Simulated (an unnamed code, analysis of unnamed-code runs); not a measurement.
# C (Fd-3m): NVH, q = −1, part 2 of 2

Aim: the structure, spin and electronic states of NVH in C (Fd-3m) with charge −1. The model is a cell of 64 host atoms with 1 site emptied, 1 N put on a site of the host and 1 H added.

unnamed code; plane-wave PAW DFT, r2SCAN; relaxation and single points of a defect supercell at fixed charge in a uniform background.

So far. Step 2 (Relaxation, r2SCAN): Neighbours of the added atoms: H64: C23 1.06, C60 1.94, C38 1.94 Å.

## Step 3: Single point

Level of this step: plane-wave PAW DFT, r2SCAN; single point of a charged defect supercell on the structure relaxed with r2SCAN (unnamed code).

The relaxed structure is kept and the sampling changed to a 2×2×2 shifted mesh. This run also reports how far each state near the gap is spread, and the spin density at the nuclei.

The sampling is now a 2×2×2 shifted mesh.

Input file qm1_M1.point/input.yaml:

```yaml
crystal:
  checkpoint: "../qm1_M1.relax_smeared.run"
  host: checkpoint
total_charge: -1
basis:
  ecutwfc: 500
  xc_grid: 2
hamiltonian:
  xc: r2scan
kpoints:
  mp_grid: { grid: [2, 2, 2], shift: [0.5, 0.5, 0.5] }
magnetization:
  spin_polarized: true
  initial_magnetization: 1
  spin_locking: { lock_magnetization: hard }
scf:
  occupations: { method: fermi_dirac, width: 0.01 }
  max_iter: 60
output:
  forces: true
  eigenvalues: true
  charged_corrections:
    epsilon: 5.87
    static_epsilon: 5.87
    defect_position: [0.5, 0.5, 0.5]
  eigenstates: { localisation: true }
  populations: true
  efg: {}
  band_densities: [{ bands: [v1, v1] }, { bands: [c1, c1] }]
  write_density: true
  write_potential: true
  volumetric_format: npy
checkpoint:
  read: "../qm1_M1.relax_smeared.run"
  write: "../qm1_M1.point.run"
  compress: false
  write_wavefunctions: false
  write_every: 100000
```

Started as:

```console
$ dft run input.yaml --threads 4 --pin off --max-ram 8478MiB --backend cpu --events-out ev --progress --plain --runs-dir out
```

Numbers of over 12 decimals in the logs are rounded to 6 here.

Log:

```text
[...]
crystal.checkpoint: the structure is that of <dir>, a `relax` run, at its step 6: its result, under r2scan at a charge of -1 e; 64 atoms read, 0 with a starting moment; crystal.structure_sha256 for this input is
[...]
Crystal: 64 atoms, lattice volume = 361.023 Å³
Basis set: ecut = 500 eV, 9093 PW (Γ), exchange–correlation on 108×108×108 points (8 copies of the dense FFT grid, shifted against one another)
Bands: 192, of which v1, the nominal top of the filled ones, is band 128 counted from 1 (127 counted from 0)
Symmetry: 1 space group operations
[...]
k-points: 4 of 8 (time reversal used)
[...]
Stability of the state it starts from, as read at its close in the collinear treatment: not read, because the mixer in use, unlike msr1, does not test its closes by its own steps (another_mixer); its run was given moments
Starting moments: Σ|m| = 1 μB on 64 of 64 sites; this step starts from the density that it was given
[...]
SCF iter  11: F=-15977.489639 eV  HF=-15977.489639 eV  |F-HF|=2.91e-9  |Δ(HF+E_count)|=   9.32e-9  Δρ=1.05e-6 (↑7.16e-7 ↓1.05e-6)  dr2=1.12e-8  dr2_τ=7.85e-11  dr2_m=3.53e-10  M=1.000 μB ∫|m|=1.228 μB  ethr=4.79e-12  ⟨swp⟩=7.8  Hψ=6569  notcnv=0
SCF 1 converged in 11 iterations: F = -15977.489639 eV  dr2 = 1.12e-8
[...]
this state was not tested for a lower state beside it, because the mixer in use, unlike msr1, does not test its closes by its own steps (another_mixer; see scf.mixing.algorithm and scf.lower_state_search)
SCF converged after 11 iterations
Magnetization: 1.0000 μB (128.0000 up, 127.0000 down)
Absolute magnetization: 1.2284 μB (∫|ρ↑−ρ↓|, with the PAW one-centre terms)
[...]
Per-site moments (μB) at R_I (Å): [(-0.000238993, 0.636418), (-0.00129885, 0.634777), (-0.000653518, 0.633874), [... 61 left out ...]
Free energy (F): -15977.489639 eV
[...]
Internal energy: -15977.489639 eV  (E = F + TS)
E sigma→0 (E₀):  -15977.489639 eV
Fermi energy:    15.296691 (↑ 16.503716, ↓ 15.261708) eV
[...]
--- Forces (eV/Å), atoms counted from 1 ---
  atom   1  C      0.00847490    -0.00121377     0.00174026
  atom   2  C      0.02266463     0.01730960     0.01907082
  [... 13 atoms left out ...]
  atom  16  N      0.31082562     0.27935139    -0.27778329
  [... 6 atoms left out ...]
  atom  23  C     -0.13297182     0.02342601    -0.01894637
  [... 10 atoms left out ...]
  atom  34  C      0.02772014    -0.16205742    -0.16979516
  [... 3 atoms left out ...]
  atom  38  C     -0.23339194     0.40998956     0.45304436
  [... 3 atoms left out ...]
  atom  42  C      0.06913727    -0.04365237     0.04165449
  [... 1 atom left out ...]
  atom  44  C      0.03641366    -0.03241258     0.08531049
  [... 12 atoms left out ...]
  atom  57  C      0.02594963     0.16772544     0.15960215
  atom  58  C      0.03548670    -0.08525337     0.03219933
  [... 1 atom left out ...]
  atom  60  C     -0.23315819    -0.44981723    -0.40708513
  [... 3 atoms left out ...]
  atom  64  H      0.27799045    -0.22485773     0.22159495
  max |Σ_I F_I| component: 3.60e-3 eV/Å
--- PAW observables at the nuclei: V_zz in 10²¹ V/m², potentials from the cell's mean, atoms counted from 1 ---
  [... 30 lines on atoms farther from the defect left out ...]
  atom  16  N  V_zz =   -14.530187   η = 0.0051   by run symmetry: allowed
            electrostatic potential = -518.187051 V   contact ρ = 1408.148541 e/Å³   contact ρ_s (e/Å³): all electrons -0.042018, valence -0.036404
  [... 12 lines on atoms farther from the defect left out ...]
  atom  23  C  V_zz =    -3.341934   η = 0.0080   by run symmetry: allowed
[...]
atom  34  C  V_zz =    -0.981357   η = 0.2708   by run symmetry: allowed
[...]
atom  38  C  V_zz =    -3.338205   η = 0.0965   by run symmetry: allowed
[...]
atom  42  C  V_zz =    +1.854276   η = 0.0501   by run symmetry: allowed
[...]
atom  44  C  V_zz =    -1.125816   η = 0.2323   by run symmetry: allowed
[...]
atom  57  C  V_zz =    -0.981854   η = 0.2691   by run symmetry: allowed
[...]
atom  58  C  V_zz =    -1.126698   η = 0.2321   by run symmetry: allowed
[...]
atom  60  C  V_zz =    -3.344372   η = 0.0965   by run symmetry: allowed
[...]
atom  64  H  V_zz =    +2.488336   η = 0.0271   by run symmetry: allowed
[...]
--- Charged-cell corrections in eV (Makov–Payne, q = -1.000 e, ε = 5.870) ---
[...]
E_corr1          = +0.488739  (monopole, q²α_M/2εL)
[...]
--- Band table (eV; the first three rows and the last of 8) ---
[...]
[... further k-points left out ...]
--- Löwdin populations: 64 sites ---
  site symbol       q [e]    m [muB]
     0      C      3.9975    -0.0006
     1      C      3.9970    -0.0023
  [... 13 atoms left out ...]
    15      N      5.2312     0.0018
  [... 6 atoms left out ...]
    22      C      4.1814    -0.0042
  [... 10 atoms left out ...]
    33      C      3.9870    -0.0158
  [... 3 atoms left out ...]
    37      C      4.2054     0.4323
  [... 3 atoms left out ...]
    41      C      3.8895    -0.0013
  [... 1 atom left out ...]
    43      C      3.9780    -0.0211
  [... 12 atoms left out ...]
    56      C      3.9870    -0.0158
    57      C      3.9780    -0.0211
  [... 1 atom left out ...]
    59      C      4.2058     0.4313
  [... 3 atoms left out ...]
    63      H      0.7768    -0.0033
  spilling = 0.004183 (of n_electrons = 255.000000)
--- Band densities, each state counted as filled ---
  window                                       electrons  max residual (eV)  cut levels
  bands: [v1, v1]                    1.000000 + 1.000000             1.3e-4           0
  bands: [c1, c1]                    1.000000 + 1.000000             2.0e-4           0
```

It took 85 s on 4 threads of Arm Neoverse V2, shared host; peak memory 2.3 GiB.

Under r2SCAN at a 2×2×2 shifted mesh the largest force component on this structure is 0.45 eV/Å, so it isn't at rest in these settings.

States next to the filling edge at the first k-point, on the run's own zero (eigenstates.tsv). The participation number counts the atoms that a state is spread over, of 64; bands count from 0.

```csv
spin,band,energy (eV),occupation,participation,largest share on,share
down,121,10.908,1.00,54.4,C44,0.03
down,122,11.070,1.00,54.8,C51,0.03
down,123,11.786,1.00,27.0,N16,0.15
down,124,12.121,1.00,56.9,C48,0.03
down,125,12.846,1.00,12.7,N16,0.26
down,126,14.720,1.00,7.7,C60,0.31
down,127,15.803,0.00,6.3,C38,0.34
down,128,18.239,0.00,54.3,C12,0.03
down,129,18.340,0.00,55.1,C11,0.03
down,130,18.431,0.00,54.2,C1,0.04
down,131,18.606,0.00,58.2,C24,0.02
up,122,11.056,1.00,54.9,C51,0.03
up,123,11.766,1.00,27.7,N16,0.15
up,124,12.046,1.00,54.2,C38,0.04
up,125,12.825,1.00,13.8,N16,0.24
up,126,13.781,1.00,6.6,C60,0.36
up,127,14.470,1.00,5.7,C38,0.38
up,128,18.226,0.00,54.2,C12,0.03
up,129,18.329,0.00,55.2,C11,0.03
up,130,18.413,0.00,54.4,C1,0.04
up,131,18.589,0.00,58.5,C24,0.02
up,132,18.679,0.00,60.7,C52,0.02
```

Under r2SCAN at the first k-point of a 2×2×2 shifted mesh, the highest filled state is spin down, spread over 8 of 64 atoms, and the lowest empty one, 1.08 eV above it, is spin down, spread over 6 of 64 atoms.

Valence electrons by atom (Löwdin), nearest atoms first, with the excess over far atoms of the same element, which can also hold differences between inequivalent host sites (the log counts sites from 0):

```csv
atom,distance from the centre (Å),electrons,excess
H64,0.59,0.777,-
C23,1.66,4.181,0.183
C38,1.66,4.205,0.207
C60,1.67,4.206,0.208
N16,1.70,5.231,-
C34,2.48,3.987,-0.011
C57,2.49,3.987,-0.011
C44,2.51,3.978,-0.020
```

The largest moments in the atoms' spheres: C38 0.19, C60 0.19, C37 0.02, C61 0.02, C40 0.01, C63 0.01 μB.

Contact couplings A = (2/3) μ0 ge μB gN μN ρs / (2S h), for each element's most abundant magnetic isotope:

```csv
atom,isotope,distance from the centre (Å),contact spin density (e/Å³),A (MHz)
C38,13C,1.66,1.05,175.2
C60,13C,1.67,1.05,175.0
C37,13C,3.88,0.176,29.4
C61,13C,3.89,0.176,29.3
C40,13C,3.89,0.128,21.2
C63,13C,3.90,0.127,21.2
C39,13C,3.89,0.125,20.8
C62,13C,3.89,0.125,20.8
C44,13C,2.51,-0.0956,-15.9
C58,13C,2.51,-0.0953,-15.9
```

Spin density in the ac plane at fractional y = 0.500, through the centre, with atoms of C and H within 0.45 Å of it.

Ten even steps from '0' (-1.66 × 1e-2 e/Å³) to '9' (4.83 × 1e-2 e/Å³), each cell a mean:
```
32222222222222222223
22222222222222223222
22222222222222223322
22222222222222223322
22222222222221112222
22222222223431012222
22222222235774112222
22222222235896322222
22222222223454222222
22222222221001122222
22222222222222222222
22222222335786322222
22222222346996212222
22222322234652012222
22222332223321012222
22223222222222212322
22222222222222223332
22222222222222223322
32222222222222222222
32222222222222222223
```
Columns run along a (7.1 Å), rows up along c (7.1 Å). Atoms in or near the plane, at fractional coordinates: C at (0.00, 0.00), C at (0.25, 0.25), C at (0.00, 0.50), C at (0.25, 0.75), C at (0.50, 0.00), C at (0.75, 0.25), C at (0.75, 0.75), H at (0.45, 0.45).

Valence density in the ac plane at fractional y = 0.500, through the centre, with atoms of C and H within 0.45 Å of it. It is the smooth field of the valence electrons, not physical close to the nuclei.

Values in e/Å³, 11 rows by 16 columns, each cell a mean:
```
1.4 1.0 0.5 0.2 0.2 0.3 0.7 1.3 1.4 1.0 0.5 0.2 0.2 0.3 0.7 1.3
0.4 0.5 0.6 0.9 0.9 0.8 0.5 0.4 0.4 0.5 0.6 0.9 0.9 0.7 0.5 0.4
0.1 0.3 0.8 1.6 1.7 1.1 0.4 0.1 0.1 0.3 0.8 1.6 1.7 1.2 0.4 0.2
0.3 0.4 0.7 1.1 1.1 0.7 0.4 0.2 0.1 0.3 0.6 1.1 1.2 0.9 0.5 0.3
1.2 0.9 0.5 0.3 0.2 0.3 0.3 0.2 0.2 0.2 0.3 0.3 0.3 0.4 0.7 1.1
1.7 1.2 0.4 0.2 0.1 0.2 0.3 0.4 0.2 0.2 0.2 0.1 0.1 0.3 0.8 1.6
0.9 0.7 0.5 0.4 0.4 0.4 0.5 0.5 0.3 0.3 0.4 0.4 0.4 0.5 0.6 0.8
0.2 0.3 0.8 1.4 1.5 1.0 0.4 0.2 0.1 0.3 0.7 1.4 1.5 1.0 0.5 0.2
0.1 0.3 0.8 1.5 1.6 1.1 0.4 0.2 0.1 0.3 0.8 1.5 1.6 1.1 0.5 0.2
0.7 0.6 0.6 0.6 0.6 0.6 0.6 0.6 0.6 0.6 0.5 0.6 0.6 0.6 0.6 0.6
1.7 1.1 0.4 0.2 0.1 0.3 0.8 1.5 1.6 1.1 0.4 0.2 0.1 0.3 0.8 1.5
```
Columns run along a (7.1 Å), rows up along c (7.1 Å). Atoms in or near the plane, at fractional coordinates: C at (0.00, 0.00), C at (0.25, 0.25), C at (0.00, 0.50), C at (0.25, 0.75), C at (0.50, 0.00), C at (0.75, 0.25), C at (0.75, 0.75), H at (0.45, 0.45).

Electrostatic potential energy in the ac plane at fractional y = 0.500, through the centre, with atoms of C and H within 0.45 Å of it. With pseudopotentials it is smooth inside the atoms' cores, unlike the true potential.

Ten even steps from '_' (-58 eV) to '@' (17 eV), each cell a mean:
```
..==%%@@@@@@@@@@##::..==%%@@@@@@@@@@##::
**%%%%@@@@@@@@@@%%##**%%%%@@@@@@@@@@%%##
@@@@@@%%%%%%%%%%@@@@@@@@%%%%%%%%%%@@@@@@
@@@@@@%%==--**%%@@@@@@@@@@%%==--**%%@@@@
@@@@@@**..__--%%@@@@@@@@@@**..__--%%@@@@
@@@@@@##::..==%%@@@@@@@@@@##::..==%%@@@@
@@@@@@%%##**%%@@@@@@@@@@@@%%##**%%%%@@@@
%%%%%%@@@@@@@@@@@@@@@@@@@@@@@@@@@@@@%%%%
--**%%@@@@@@@@@@@@@@@@@@@@@@@@@@@@@@%%==
__--%%@@@@@@@@@@@@@@@@@@@@@@@@@@@@@@**..
..==%%@@@@@@@@@@%%##@@@@@@@@@@@@@@@@##::
**%%%%@@@@@@@@@@@@%%@@@@@@@@@@@@@@@@%%##
@@@@%%%%%%%%%%@@@@@@@@@@@@@@%%%%%%@@@@@@
@@@@@@%%==--**%%@@@@@@@@@@%%==--**%%@@@@
@@@@@@**..__--%%@@@@@@@@@@**..__--%%@@@@
@@@@@@##::..++%%@@@@@@@@@@##::..++%%@@@@
@@@@@@%%##**%%%%@@@@@@@@@@%%##**%%%%@@@@
%%%%%%@@@@@@@@%%%%%%%%%%%%@@@@@@@@@@%%%%
--**%%@@@@@@@@@@%%==--**%%@@@@@@@@@@%%==
__--%%@@@@@@@@@@**..__--%%@@@@@@@@@@**..
```
Columns run along a (7.1 Å; values clipped at the 3rd and 97th percentile), rows up along c (7.1 Å). Atoms in or near the plane, at fractional coordinates: C at (0.00, 0.00), C at (0.25, 0.25), C at (0.00, 0.50), C at (0.25, 0.75), C at (0.50, 0.00), C at (0.75, 0.25), C at (0.75, 0.75), H at (0.45, 0.45).

From the caveats of place-levels on the r2SCAN run of this state at a 2×2×2 shifted mesh, each cut to its opening words:

- charge −1 (1 μB): it parts from the run at its places by a charge that spreads by about 1.5 Å along one vector (1.2 Å or more is wide), by its potential at epsilon 5.87, taken [...]
- charge −1 (1 μB): flagged: stability check not made

## Step 4: Results

```yaml
charge: −1
total_moment: 1.00 μB, locked in the input
energy_gained_in_the_first_finished_relaxation_of_this_state_as_set_up: 5.43 eV, from the start as set up
largest_displacement_from_the_places_given_at_the_start: 0.16 Å
atoms_nearest_to_the_centre: H 0.59, C 1.66, C 1.66, C 1.67, N 1.70, C 2.48, C 2.49, C 2.51, C 2.51, C 2.51, C 2.51, C 2.52, C 2.52, C 2.52 Å
correction_by_place_levels_image_charge_and_alignment_r2scan: 0.68 eV
highest_filled_state_at_the_first_k_point: spin down, spread over 8 of 64 atoms
lowest_empty_state_at_the_first_k_point: 1.08 eV above it, spin down, spread over 6 of 64 atoms
```

At charge −1 the cell relaxes by 5.43 eV from its start (a figure that depends in part on that start) in its first finished relaxation; after the last one (r2SCAN) atoms stand up to 0.16 Å from the places given at the start; at the first k-point the highest filled state is spread over 8 of 64 atoms and the lowest empty one lies 1.08 eV above it. place-levels (r2SCAN) holds charge −1 at 1 μB, and puts (0/−1) at 1.91 eV above the valence top, with a gap of 4.36 eV. The energy fell by 5.428 eV from the randomly displaced start; against the sites as typed, N16 ends farthest off, by 0.16 Å, once the mean shift is taken out. Against a neutral run at the same places, place-levels reads the difference in charge as wide (1.50 Å where it is widest against the cell, wide from 1.23 Å); the carrier so read can be that of either run. What this leaves open: the images are only 7.1 Å apart; r2SCAN makes the gap too small and tends to spread out bound carriers; force components of up to 0.45 eV/Å remain in a run at the final settings.

[Logs are printed without paths, hosts, clocks, repeated set-up lines and the standing remarks that a program may print on its own settings, such as how far it seeks lower states.]

[Hosts, paths, dates, database ids (printed as entryN), source tags and the programs' standing remarks are cut or masked in the printed files.]

[A defect's name tells the site on which it was built; relaxed atoms can leave that site.]

[For some hosts the program warned that the k-mesh of the response run may be too coarse for force constants and the static dielectric constant; such warnings are not shown here.]
